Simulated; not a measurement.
# BP (F-43m): Bi_B, q = +1

Aim: the structure, spin and electronic states of Bi_B in BP (F-43m) with charge +1. The model is a cell of 54 host atoms with 1 B taken out and 1 Bi put in.

Main program and level: unnamed code; plane-wave PAW DFT, r2SCAN; relaxation and single points of a defect supercell at fixed charge in a uniform background.

### 1. The starting structure

The cell holds 54 atoms: 26 B, 27 P and 1 Bi. Cell: a = 9.623 Å, b = 9.623 Å, c = 9.623 Å, α = 60.0°, β = 60.0°, γ = 60.0°. It derives from BP (space group F-43m). Nearest the centre at fractional (0.667, 0.333, 0.667): Bi47 at 0.00 Å, P22 at 1.96 Å, P40 at 1.96 Å, P24 at 1.96 Å, P28 at 1.96 Å, B41 at 3.21 Å, B35 at 3.21 Å, B29 at 3.21 Å. The cell carries charge +1.

As a file:

```xyz
54
Lattice="0.0000 6.8046 6.8046 6.8046 0.0000 6.8046 6.8046 6.8046 0.0000" Properties=species:S:1:pos:R:3 pbc="T T T"
B     0.0000    0.0000    0.0000
P     3.4023    3.4023    3.4023
B     2.2682    2.2682    0.0000
P     5.6705    5.6705    3.4023
B     4.5364    4.5364    0.0000
P     7.9386    7.9386    3.4023
B     2.2682    0.0000    2.2682
P     5.6705    3.4023    5.6705
B     4.5364    2.2682    2.2682
P     7.9386    5.6705    5.6705
B     6.8046    4.5364    2.2682
P    10.2068    7.9386    5.6705
B     4.5364    0.0000    4.5364
P     7.9386    3.4023    7.9386
B     6.8046    2.2682    4.5364
P    10.2068    5.6705    7.9386
B     9.0727    4.5364    4.5364
P    12.4750    7.9386    7.9386
B     0.0000    2.2682    2.2682
P     3.4023    5.6705    5.6705
B     2.2682    4.5364    2.2682
P     5.6705    7.9386    5.6705
B     4.5364    6.8046    2.2682
P     7.9386   10.2068    5.6705
B     2.2682    2.2682    4.5364
P     5.6705    5.6705    7.9386
B     4.5364    4.5364    4.5364
P     7.9386    7.9386    7.9386
B     6.8046    6.8046    4.5364
P    10.2068   10.2068    7.9386
B     4.5364    2.2682    6.8046
P     7.9386    5.6705   10.2068
B     6.8046    4.5364    6.8046
P    10.2068    7.9386   10.2068
B     9.0727    6.8046    6.8046
P    12.4750   10.2068   10.2068
B     0.0000    4.5364    4.5364
P     3.4023    7.9386    7.9386
B     2.2682    6.8046    4.5364
P     5.6705   10.2068    7.9386
B     4.5364    9.0727    4.5364
P     7.9386   12.4750    7.9386
B     2.2682    4.5364    6.8046
P     5.6705    7.9386   10.2068
B     4.5364    6.8046    6.8046
P     7.9386   10.2068   10.2068
Bi    6.8046    9.0727    6.8046
P    10.2068   12.4750   10.2068
B     4.5364    4.5364    9.0727
P     7.9386    7.9386   12.4750
B     6.8046    6.8046    9.0727
P    10.2068   10.2068   12.4750
B     9.0727    9.0727    9.0727
P    12.4750   12.4750   12.4750
```

Screening for the image-charge correction: ε∞ = 9.31, ε0 = 9.42, computed on the host (DFPT, PBEsol, on the r2SCAN cell), and a cell off the functional's own equilibrium shifts the ionic part.

The cell's shortest repeat is 9.6 Å.

The run is spin-polarised, with the moment locked to 1 μB.

### 2. Relaxing the atoms, r2SCAN

Each atom starts 0.05 Å or so off its site in a random direction: a symmetric start keeps its symmetry, and would miss off-centre moves and Jahn–Teller distortions. Forces are taken on a 2×2×2 shifted mesh. The cell holds 1 electron fewer than the neutral one, with a uniform background that keeps it neutral on the whole. The electron count is odd, so at least one spin is unpaired; this run locks the moment at 1 μB.

File qp1_M1.relax/input.yaml:

```yaml
crystal:
  lattice:
    - [0.0, 2.26818541, 2.26818541]
    - [2.26818541, 0.0, 2.26818541]
    - [2.26818541, 2.26818541, 0.0]
  atoms:
    - { symbol: B, position: [0.0, 0.0, 0.0] }
    - { symbol: P, position: [0.75, 0.75, 0.75] }
  supercell: [3, 3, 3]
  defects: [{ substitution: { at: 46, symbol: Bi } }]
total_charge: 1
basis:
  ecutwfc: 500
  xc_grid: 2
hamiltonian:
  xc: r2scan
  pseudopotentials: { kind: paw, paw: { folder: soft_1 } }
kpoints:
  mp_grid: { grid: [2, 2, 2], shift: [0.5, 0.5, 0.5] }
magnetization:
  spin_polarized: true
  initial_magnetization: 1
  spin_locking: { lock_magnetization: hard }
scf:
  occupations: { method: fixed }
  max_iter: 60
output:
  forces: true
  charged_corrections: { epsilon: 9.31, static_epsilon: 9.42 }
relax:
  f_tol: 0.02
  max_steps: 80
  random_displacement: { amplitude: 0.05, seed: 6114 }
checkpoint:
  write: "../qp1_M1.relax.run"
  compress: false
  write_wavefunctions: true
  write_every: 100000
```

On the command line:

```bash
$ dft run input.yaml --threads 4 --pin off --max-ram 7536MiB --backend cpu --events-out ev --progress --plain --runs-dir out
```

Numbers of over 12 decimals in the logs are rounded to 6 here.

What it wrote:

```text
[... repeated set-up lines and file paths are left out, and long positions are rounded to six places ...]
Warning: This run holds its total moment fixed (magnetization.spin_locking.lock_magnetization: hard) and mixes its density by anderson or broyden (scf.mixing.algorithm, typed or taken by auto). [...]
Engine: dft, aarch64-unknown-linux-gnu
Pseudopotentials: kind: paw
Pseudopotential: B, paw, valence charge 3, recommended cutoff 500 eV (meta_gga), soft_1/B.paw
Pseudopotential: P, paw, valence charge 5, recommended cutoff 500 eV (meta_gga), soft_1/P.paw
Pseudopotential: Bi, paw, valence charge 15, recommended cutoff 500 eV (meta_gga), soft_1/Bi.paw
Functional definition: r2SCAN
  parameter k0 = 0.174
  parameter k1 = 0.065
  parameter a1 = 4.9479
  exchange = r2scan_x(k0 = k0, k1 = k1, a1 = a1)
  correlation = r2scan_c
Crystal: 54 atoms, lattice volume = 630.129 Å³
Basis set: ecut = 500 eV, 16049 PW (Γ), exchange–correlation on 144×144×144 points (8 copies of the dense FFT grid, shifted against one another)
Bands: 168, of which v1, the nominal top of the filled ones, is band 114 counted from 1 (113 counted from 0)
Symmetry: 1 space group operations
k-points: 4 of 8 (time reversal used)
Non-local potential: B, projectors of the file, l = 0: 2, l = 1: 2, l = 2: 1
Non-local potential: P, projectors of the file, l = 0: 2, l = 1: 2, l = 2: 1
Non-local potential: Bi, projectors of the file, l = 0: 2, l = 1: 2, l = 2: 2, l = 3: 1
PAW form: soft (Blöchl's): semilocal exchange-correlation on the pseudo side does not see the compensation charge
PAW frozen core: B, regenerated for the run's functional (the file was generated under x = pbe(κ = 0.804, μ = 0.219515), c = pbe(β = 0.066725))
PAW frozen core: P, regenerated for the run's functional (the file was generated under x = pbe(κ = 0.804, μ = 0.219515), c = pbe(β = 0.066725))
PAW frozen core: Bi, regenerated for the run's functional (the file was generated under x = pbe(κ = 0.804, μ = 0.219515), c = pbe(β = 0.066725))
PAW one-centre angular grid: B, 302 points (default); XC on 223 of its mesh's 2233 points in the sphere
PAW one-centre angular grid: P, 302 points (default); XC on 160 Gauss nodes
PAW one-centre angular grid: Bi, 590 points (default); XC on 160 Gauss nodes
Initial density: superposition of atomic densities (chi_scale 0.1, normalization cell)
Starting moments: Σ|m| = 1 μB on 54 of 54 sites
Initial wavefunctions: pseudopotential atomic-orbital guess
Functional: x = r2scan, c = r2scan; τ floored in thin density (d = 2e-4 eV/Å³)
SCF iter   1: F=—  HF=-37004.124079 eV  |F-HF|=—  |Δ(HF+E_count)|=         —  Δρ=4.28e-2 (↑4.23e-2 ↓4.28e-2)  dr2=5.18e1  dr2_τ=1.42e0  dr2_m=2.00e-3  M=1.000 μB ∫|m|=1.000 μB  β_m=1.20  ethr=3.10e-3  ⟨swp⟩=8.0  Hψ=5650  notcnv=0  defer=392
preconditioner: auto → Resta (q_TF=auto, 2.301 Å⁻¹)  ε∞=4.4  [insulator: Δε(μ)=0.048 eV  Ē_g=11.799 eV  n_scr=136 (ndim 8)  ℏωp=21.8 eV  f_vac=0.000  ε∞_Penn≈4.4]
spin=Collinear: Resta preconditioning applied to the charge; magnetization (m = ρ↑ − ρ↓) channel mixes plain (no charge-response kernel on spin).
SCF iter   2: F=—  HF=-36997.286755 eV  |F-HF|=—  |Δ(HF+E_count)|=    6.84e0  Δρ=2.96e-2 (↑2.95e-2 ↓2.96e-2)  dr2=2.31e1  dr2_τ=5.09e-2  dr2_m=1.62e-4  M=1.000 μB ∫|m|=1.007 μB  β_m=1.20  ethr=3.10e-3  ⟨swp⟩=3.8  Hψ=2162  notcnv=0  defer=405  κ⁻¹=1.0e0(r=1)
SCF iter   3: F=—  HF=-36993.930919 eV  |F-HF|=—  |Δ(HF+E_count)|=    3.36e0  Δρ=1.07e-2 (↑1.07e-2 ↓1.06e-2)  dr2=2.66e0  dr2_τ=1.03e-2  dr2_m=1.34e-4  M=1.000 μB ∫|m|=1.025 μB  β_m=1.20  ethr=3.10e-3  ⟨swp⟩=4.9  Hψ=2212  notcnv=0  defer=412  κ⁻¹=6.0e-2(r=2)
SCF iter   4: F=—  HF=-36993.791973 eV  |F-HF|=—  |Δ(HF+E_count)|=   1.39e-1  Δρ=5.20e-3 (↑5.20e-3 ↓5.17e-3)  dr2=7.48e-1  dr2_τ=1.90e-3  dr2_m=4.41e-5  M=1.000 μB ∫|m|=1.026 μB  β_m=1.20  ethr=1.17e-3  ⟨swp⟩=3.1  Hψ=1951  notcnv=0  defer=420  κ⁻¹=8.0e-3(r=3)
SCF iter   5: F=—  HF=-36993.772033 eV  |F-HF|=—  |Δ(HF+E_count)|=   1.99e-2  Δρ=1.34e-3 (↑1.32e-3 ↓1.34e-3)  dr2=2.73e-2  dr2_τ=8.40e-4  dr2_m=7.24e-5  M=1.000 μB ∫|m|=1.024 μB  β_m=1.20  ethr=3.30e-4  ⟨swp⟩=4.0  Hψ=1908  notcnv=0  defer=420  κ⁻¹=2.8e-4(r=4)
SCF iter   6: F=—  HF=-36993.771390 eV  |F-HF|=—  |Δ(HF+E_count)|=   6.44e-4  Δρ=8.69e-4 (↑8.57e-4 ↓8.69e-4)  dr2=1.21e-2  dr2_τ=1.85e-4  dr2_m=3.41e-6  M=1.000 μB ∫|m|=1.023 μB  β_m=1.20  ethr=1.20e-5  ⟨swp⟩=3.5  Hψ=2029  notcnv=0  defer=420  κ⁻¹=1.0e-4(r=5)
SCF iter   7: F=—  HF=-36993.777049 eV  |F-HF|=—  |Δ(HF+E_count)|=   5.66e-3  Δρ=3.16e-4 (↑3.16e-4 ↓3.16e-4)  dr2=2.16e-3  dr2_τ=5.45e-5  dr2_m=9.02e-6  M=1.000 μB ∫|m|=1.023 μB  β_m=1.20  ethr=5.31e-6  ⟨swp⟩=3.2  Hψ=1906  notcnv=0  defer=420  κ⁻¹=1.5e-5(r=6)
SCF iter   8: F=—  HF=-36993.776679 eV  |F-HF|=—  |Δ(HF+E_count)|=   3.70e-4  Δρ=1.40e-4 (↑1.39e-4 ↓1.40e-4)  dr2=4.77e-4  dr2_τ=3.66e-6  dr2_m=1.63e-6  M=1.000 μB ∫|m|=1.024 μB  β_m=1.20  ethr=9.51e-7  ⟨swp⟩=3.1  Hψ=2788  notcnv=0  defer=420  κ⁻¹=7.8e-6(r=7)
SCF iter   9: F=—  HF=-36993.776817 eV  |F-HF|=—  |Δ(HF+E_count)|=   1.38e-4  Δρ=3.24e-5 (↑3.24e-5 ↓3.19e-5)  dr2=3.52e-5  dr2_τ=6.56e-7  dr2_m=4.11e-7  M=1.000 μB ∫|m|=1.023 μB  β_m=1.20  ethr=2.10e-7  ⟨swp⟩=2.5  Hψ=1846  notcnv=0  defer=420  κ⁻¹=9.1e-7(r=8)
SCF iter  10: F=—  HF=-36993.776806 eV  |F-HF|=—  |Δ(HF+E_count)|=   1.12e-5  Δρ=1.62e-5 (↑1.62e-5 ↓1.58e-5)  dr2=5.32e-6  dr2_τ=1.71e-7  dr2_m=5.20e-8  M=1.000 μB ∫|m|=1.023 μB  β_m=1.20  ethr=4.41e-9  ⟨swp⟩=6.5  Hψ=4804  notcnv=0  κ⁻¹=1.5e-7(r=8)
SCF iter  11: F=-36993.776803 eV  HF=-36993.776804 eV  |F-HF|=1.04e-6  |Δ(HF+E_count)|=   1.64e-6  Δρ=9.29e-6 (↑9.29e-6 ↓9.15e-6)  dr2=1.94e-6  dr2_τ=5.13e-8  dr2_m=7.67e-9  M=1.000 μB ∫|m|=1.023 μB  ethr=2.34e-9  ⟨swp⟩=4.5  Hψ=3800  notcnv=0
SCF 1 converged in 11 iterations: F = -36993.776803 eV  dr2 = 1.94e-6
  greatest PAW one-centre occupation: 0.986 electrons in one spin orbital (limit 2), on the Bi atom at site 46 (counted from 0), in its partial waves of l = 2
relax step   1: F+E_penalty+E_count = -36993.77680334 eV  Δ(F+E_penalty+E_count) = +0.000e0 eV  max|allowed force component| = 1.483e1 eV/Å  Δτ_max = 0.0000 Å  (11 SCF iters, dr2 threshold 1.00e-5 eV, accepted)
[... the SCF cycles and remarks between the steps are left out from here to the last step ...]
relax step   2: F+E_penalty+E_count = -37004.64609155 eV  Δ(F+E_penalty+E_count) = -1.087e1 eV  max|allowed force component| = 5.715e0 eV/Å  Δτ_max = 0.1949 Å  (8 SCF iters, dr2 threshold 1.00e-4 eV, accepted)
relax step   3: F+E_penalty+E_count = -37009.47690901 eV  Δ(F+E_penalty+E_count) = -4.831e0 eV  max|allowed force component| = 1.275e0 eV/Å  Δτ_max = 0.2000 Å  (9 SCF iters, dr2 threshold 1.00e-4 eV, accepted)
relax step   4: F+E_penalty+E_count = -37009.82912854 eV  Δ(F+E_penalty+E_count) = -3.522e-1 eV  max|allowed force component| = 1.761e-1 eV/Å  Δτ_max = 0.0986 Å  (7 SCF iters, dr2 threshold 1.00e-4 eV, accepted)
relax step   5: F+E_penalty+E_count = -37009.82987877 eV  Δ(F+E_penalty+E_count) = -7.502e-4 eV  max|allowed force component| = 1.289e-1 eV/Å  Δτ_max = 0.0229 Å  (8 SCF iters, dr2 threshold 1.94e-6 eV, accepted)
relax step   6: F+E_penalty+E_count = -37009.83602752 eV  Δ(F+E_penalty+E_count) = -6.149e-3 eV  max|allowed force component| = 1.517e-2 eV/Å  Δτ_max = 0.0070 Å  (8 SCF iters, dr2 threshold 1.04e-6 eV, accepted)
iter 1 solved again at ethr=5.80e-12 eV; its pass at ethr=3.10e-3 eV (dr2=1.32e-8 eV) is discarded
SCF iter   1: F=—  HF=-37009.836028 eV  |F-HF|=—  |Δ(HF+E_count)|=         —  Δρ=7.58e-7 (↑7.53e-7 ↓7.58e-7)  dr2=1.31e-8  dr2_τ=9.51e-11  dr2_m=2.77e-10  M=1.000 μB ∫|m|=1.125 μB  β_m=1.20  ethr=5.80e-12  ⟨swp⟩=1.0  Hψ=3160  notcnv=0  defer=413
SCF iter   2: F=-37009.836028 eV  HF=-37009.836028 eV  |F-HF|=9.46e-10  |Δ(HF+E_count)|=   1.79e-9  Δρ=5.41e-7 (↑5.29e-7 ↓5.41e-7)  dr2=6.76e-9  dr2_τ=3.88e-11  dr2_m=2.90e-11  M=1.000 μB ∫|m|=1.125 μB  ethr=5.79e-12  ⟨swp⟩=1.6  Hψ=3138  notcnv=0
SCF 7 converged in 2 iterations: F = -37009.836028 eV  dr2 = 6.76e-9
relax step   7: F+E_penalty+E_count = -37009.83602753 eV  Δ(F+E_penalty+E_count) = -2.372e-9 eV  max|allowed force component| = 1.518e-2 eV/Å  Δτ_max = 0.0000 Å  (2 SCF iters, accepted)
NSCF: frozen V_eff on 4 k-points
the band table was solved once a step of the walk had ended and its energy, with any forces and stress, was formed, with the checks that follow a solve (8007 applications of the Hamiltonian). They found nothing against the state; [...]
iter 1 solved again at ethr=2.98e-12 eV; its pass at ethr=3.10e-3 eV (dr2=6.76e-9 eV) is discarded
SCF iter   1: F=—  HF=-37009.836028 eV  |F-HF|=—  |Δ(HF+E_count)|=         —  Δρ=5.41e-7 (↑5.29e-7 ↓5.41e-7)  dr2=6.75e-9  dr2_τ=3.88e-11  dr2_m=3.08e-11  M=1.000 μB ∫|m|=1.125 μB  β_m=1.20  ethr=2.98e-12  ⟨swp⟩=1.0  Hψ=3760  notcnv=0
SCF iter   2: F=-37009.836028 eV  HF=-37009.836028 eV  |F-HF|=9.02e-10  |Δ(HF+E_count)|=  9.09e-10  Δρ=3.98e-7 (↑3.97e-7 ↓3.98e-7)  dr2=3.69e-9  dr2_τ=2.12e-11  dr2_m=3.41e-12  M=1.000 μB ∫|m|=1.125 μB  ethr=2.97e-12  ⟨swp⟩=2.1  Hψ=2285  notcnv=0
SCF 8 converged in 2 iterations: F = -37009.836028 eV  dr2 = 3.69e-9
NSCF: frozen V_eff on 4 k-points
the band table was solved once a step of the walk had ended and its energy, with any forces and stress, was formed, with the checks that follow a solve (4955 applications of the Hamiltonian). They found nothing against the state; [...]
SCF converged after 2 iterations
Stability not checked: this state was not tested for a lower state beside it, because the mixer in use, unlike msr1, does not test its closes by its own steps (another_mixer; see scf.mixing.algorithm and scf.lower_state_search)
Magnetization: 1.0000 μB (114.0000 up, 113.0000 down)
Absolute magnetization: 1.1259 μB (∫|ρ↑−ρ↓|, with the PAW one-centre terms)
Spin contamination: 0.0056 ħ² per cell (⟨S²⟩ above its minimum at these occupations)
Per-site moments (μB) at R_I (Å): [(0.00287684, 0.808252), (0.00424469, 0.791535), (0.00278774, 0.808036), [... 51 left out ...]
Free energy (F): -37009.836028 eV
Harris-Foulkes:  -37009.836028 eV  (|F-HF|=9.02e-10)
Internal energy: -37009.836028 eV  (E = F + TS)
E sigma→0 (E₀):  -37009.836028 eV
Fermi energy:    10.836844 (↑ 10.836844, ↓ 9.681099) eV
--- Per-component energies (eV) ---
  E_band       = 486.462627
  E_kinetic    = 3488.197661
  E_local      = -3123.748562  (includes V_loc(G=0)·N_el)
  E_nonlocal   = 1452.242407
  E_hartree    = 1078.599593
  E_xc         = -2851.489616
  E_vxc        = -3045.759219  (∫ρ·V_xc dr)
  E_paw        = -28044.385837  (= ΣΔE_a)
  E_vpaw       = -582.434720  (= ΣTr[D̂ρ^β])
  E_aug_tail   = 0.000142  (compensation charges beyond the density's cutoff)
  E_vtau       = 140.765665  (kinetic-family band-sum trace: ∫τ·v_τ [+ j·A + Jᵃ·Aᵃ] dr)
  E_ewald      = -9007.194939
  E_core_change = -2.056877  (= ΣΔE_core)
  E_smearing   = -0.000000  (= −TS)
  E_closure    = 0.000000  (closes the sum)
  E_deformation_potential = 16.847448  (in the stress; not in F)
  Σ components = -37009.836028   (vs F -37009.836028, Δ=0.00e0)
--- Forces (eV/Å), atoms counted from 1 ---
  atom   1  B     -0.00015195     0.00339339    -0.00096382
  atom   2  P     -0.00022467     0.00022334     0.00068970
  [... 19 atoms left out ...]
  atom  22  P     -0.01508989    -0.01478014    -0.01234128
  [... 1 atom left out ...]
  atom  24  P      0.00690307     0.00794422    -0.00335445
  atom  25  B      0.00083931     0.00655112     0.00074023
  [... 2 atoms left out ...]
  atom  28  P      0.00412826    -0.00584627     0.00362010
  atom  29  B      0.00180929    -0.00033819     0.00008828
  [... 5 atoms left out ...]
  atom  35  B      0.00338847     0.00031349     0.00891567
  [... 4 atoms left out ...]
  atom  40  P      0.00479758    -0.00852502    -0.00629375
  atom  41  B      0.00227941     0.00337207     0.00177334
  [... 3 atoms left out ...]
  atom  45  B     -0.00033219     0.00189197     0.00361722
  [... 1 atom left out ...]
  atom  47  Bi     0.00219148    -0.00000724    -0.00170738
  [... 7 atoms left out ...]
  max |Σ_I F_I| component: 5.01e-3 eV/Å
--- Charged-cell corrections in eV (Makov–Payne, q = +1.000 e, ε = 9.420) ---
  F (periodic)     = -37009.836028  (uncorrected; the corrections below are reported, never added to it)
  E_corr1          = +0.257494  (monopole, q²α_M/2εL)
  F Makov-Payne    = -37009.578533  (F + E_corr1; no measured alignment; for a localised charge, not one spread in a band: unchecked)
  no potential alignment in this run, which stands beside a crystal: run the host's input off dft write-host-input, and read the two finished runs by dft place-levels (neither reads a slab, a wire or a sheet, whose cell leaves a vacuum)
--- Band table (eV; the first three rows and the last of 8) ---
  k-point 0 ↑: bands = ["-14.1883", "-14.1831", "-14.1825", "-14.0364", [... 160 left out ...] "16.1886", "16.2571", "16.2575", "17.1728"]
  k-point 1 ↑: bands = ["-14.1883", "-14.1831", "-14.1825", "-14.0364", [... 160 left out ...] "16.1509", "16.2702", "16.2755", "16.3512"]
  [... further k-points left out ...]
--- Relaxed structure (7 steps of the walk, 7 accepted, 0 SCFs on fresh bases) ---
  F+E_penalty+E_count = -37009.83602753 eV   max|allowed force component| = 1.518e-2 eV/Å
  atoms:
    - { symbol: B, position: [0.000849, -0.000469, -0.000753] }
    - { symbol: P, position: [0.249806, 0.250745, 0.248051] }
    [... 19 atoms left out ...]
    - { symbol: P, position: [0.565967, 0.232181, 0.564406] }
    [... 1 atom left out ...]
    - { symbol: P, position: [0.565320, 0.231549, 0.970290] }
    - { symbol: B, position: [0.326884, 0.334312, 0.003870] }
    [... 2 atoms left out ...]
    - { symbol: P, position: [0.565274, 0.638247, 0.563711] }
    - { symbol: B, position: [0.327093, 0.334323, 0.666532] }
    [... 5 atoms left out ...]
    - { symbol: B, position: [0.326862, 0.671653, 0.666525] }
    [... 4 atoms left out ...]
    - { symbol: P, position: [0.972848, 0.231204, 0.563444] }
    - { symbol: B, position: [0.668089, -0.006751, 0.666504] }
    [... 3 atoms left out ...]
    - { symbol: B, position: [0.668074, 0.334306, 0.325463] }
    [... 1 atom left out ...]
    - { symbol: Bi, position: [0.668175, 0.333625, 0.665670] }
    [... 7 atoms left out ...]
```

The job ended after 6.2 min (4 threads of Arm Neoverse V2, shared host; peak memory 3.5 GiB; 24 min of CPU time).

The steps of the relaxation:

| step | energy less that of the first step (eV) | largest force component (eV/Å) |
| --- | --- | --- |
| 1 | 0.0000 | 14.8287 |
| 2 | -10.8693 | 5.7155 |
| 3 | -15.7001 | 1.2748 |
| 4 | -16.0523 | 0.1761 |
| 5 | -16.0531 | 0.1289 |
| 6 | -16.0592 | 0.0152 |
| 7 | -16.0592 | 0.0152 |

The atoms that moved most (Å, from the sites as typed, ahead of the random displacement, the mean shift of all atoms taken out):

| atom | dx | dy | dz | length |
| --- | --- | --- | --- | --- |
| P40 | -0.255 | 0.252 | 0.251 | 0.438 |
| P28 | 0.248 | -0.252 | 0.248 | 0.432 |
| P24 | 0.247 | 0.247 | -0.251 | 0.430 |
| P22 | -0.242 | -0.242 | -0.243 | 0.420 |
| B5 | -0.041 | 0.042 | -0.013 | 0.060 |
| B9 | -0.041 | -0.013 | 0.042 | 0.060 |
| B51 | -0.012 | -0.041 | 0.041 | 0.060 |
| B11 | 0.014 | 0.041 | 0.041 | 0.060 |

The largest force component ends at 0.0152 eV/Å, within the tolerance of 0.02 eV/Å. The energy fell by 16.06 eV, counted from the randomly displaced start.

Neighbours of Bi47 at the end:

| atom | distance (Å) |
| --- | --- |
| P24 | 2.394 |
| P28 | 2.394 |
| P40 | 2.394 |
| P22 | 2.396 |
| B11 | 3.253 |
| B53 | 3.256 |
| B43 | 3.257 |
| B9 | 3.262 |
| B5 | 3.263 |
| B51 | 3.265 |
| B37 | 3.266 |
| B35 | 3.269 |
| B25 | 3.269 |
| B45 | 3.271 |
| B41 | 3.272 |
| B29 | 3.275 |

(Part 1 of 2 ends here.)

[Logs are printed without paths, hosts, clocks, repeated set-up lines and the standing remarks that a program may print on its own settings, such as how far it seeks lower states.]

[Hosts, paths, dates, database ids (printed as entryN), source tags and the programs' standing remarks are cut or masked in the printed files.]

[A defect's name tells the site on which it was built; relaxed atoms can leave that site.]

[For some hosts the program warned that the k-mesh of the response run may be too coarse for force constants and the static dielectric constant; such warnings are not shown here.]
